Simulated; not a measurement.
# Calculated records

### λ, α²F and ρ(T) of Ni (Fm-3m)

Symmetry: Fm-3m, No. 225, cubic system. Conventional cell: a = 3.518 Å, b = 3.518 Å, c = 3.518 Å, α = 90.00°, β = 90.00°, γ = 90.00°. Nearest to Ni lie 12 Ni at 2.49 Å.

* method: DFT PBE, scalar-relativistic, plane waves, PAW
* program: unnamed code
* settings of one run: cutoff 420 eV, 18×18×18 k-mesh, Gaussian occupations, smearing width 0.15 eV, collinear spin, 28×28×28 scattering mesh, 6×6×6 q-mesh, starting moments 0.72 μB
* cost: 7 runs, 21 min in all on 4 threads of Intel Xeon Platinum 8488C (Sapphire Rapids), shared host (the runs of this entry)
* notes: The run is spin-polarised, with a total moment of 0.62 μB a cell (absolute 0.71). The Sommerfeld coefficient follows from γ = (π²/3) k_B² N(E_F)(1 + λ) with both spins counted, 5.01 with the factor and 3.86 without (mJ/(mol K²), run with q 6×6×6, k 18×18×18, scattering 28×28×28). In the run quoted no mode is imaginary at the wavevectors of the 6×6×6 mesh; wavevectors off that mesh are interpolated. Only scattering by harmonic phonons counts; impurities, grain boundaries, magnons and spin disorder and thermal expansion are left out. The magnetic order is the one started from and need not be the ground state.
* run: PBE, q 6×6×6, k 18×18×18, scattering 28×28×28
* coupling constant λ: spin up: 0.0560; spin down: 0.327
* log mean phonon energy ħω_log: spin up: 23.4 meV; spin down: 23.5 meV
* states at the Fermi level: spin up: 0.173 states/eV/spin/cell; spin down: 1.46 states/eV/spin/cell
* resistivity at 300 K: 1.88 μΩ cm
* Drude plasma energy: spin up: 5.08 eV; spin down: 4.89 eV
* resistivity times mean free path: 4.22 × 10⁻¹⁶ Ω m²
* Hall coefficient at 300 K: -10 × 10⁻¹¹ m³/C
* change between its two finest scattering meshes: λ 5 %
* time of that run: 16 min

On the last rung that gave a resistivity at the base settings (q 6×6×6, k 18×18×18, scattering 28×28×28), Ni (Fm-3m) has λ = 0.30 and a phonon-limited resistivity of 1.88 μΩ cm at 300 K. Spin-disorder or residual scattering, left out here, can add to the phonon part.

[Hosts, paths, dates, database ids (printed as entryN), source tags and the programs' standing remarks are cut or masked in the printed files.]
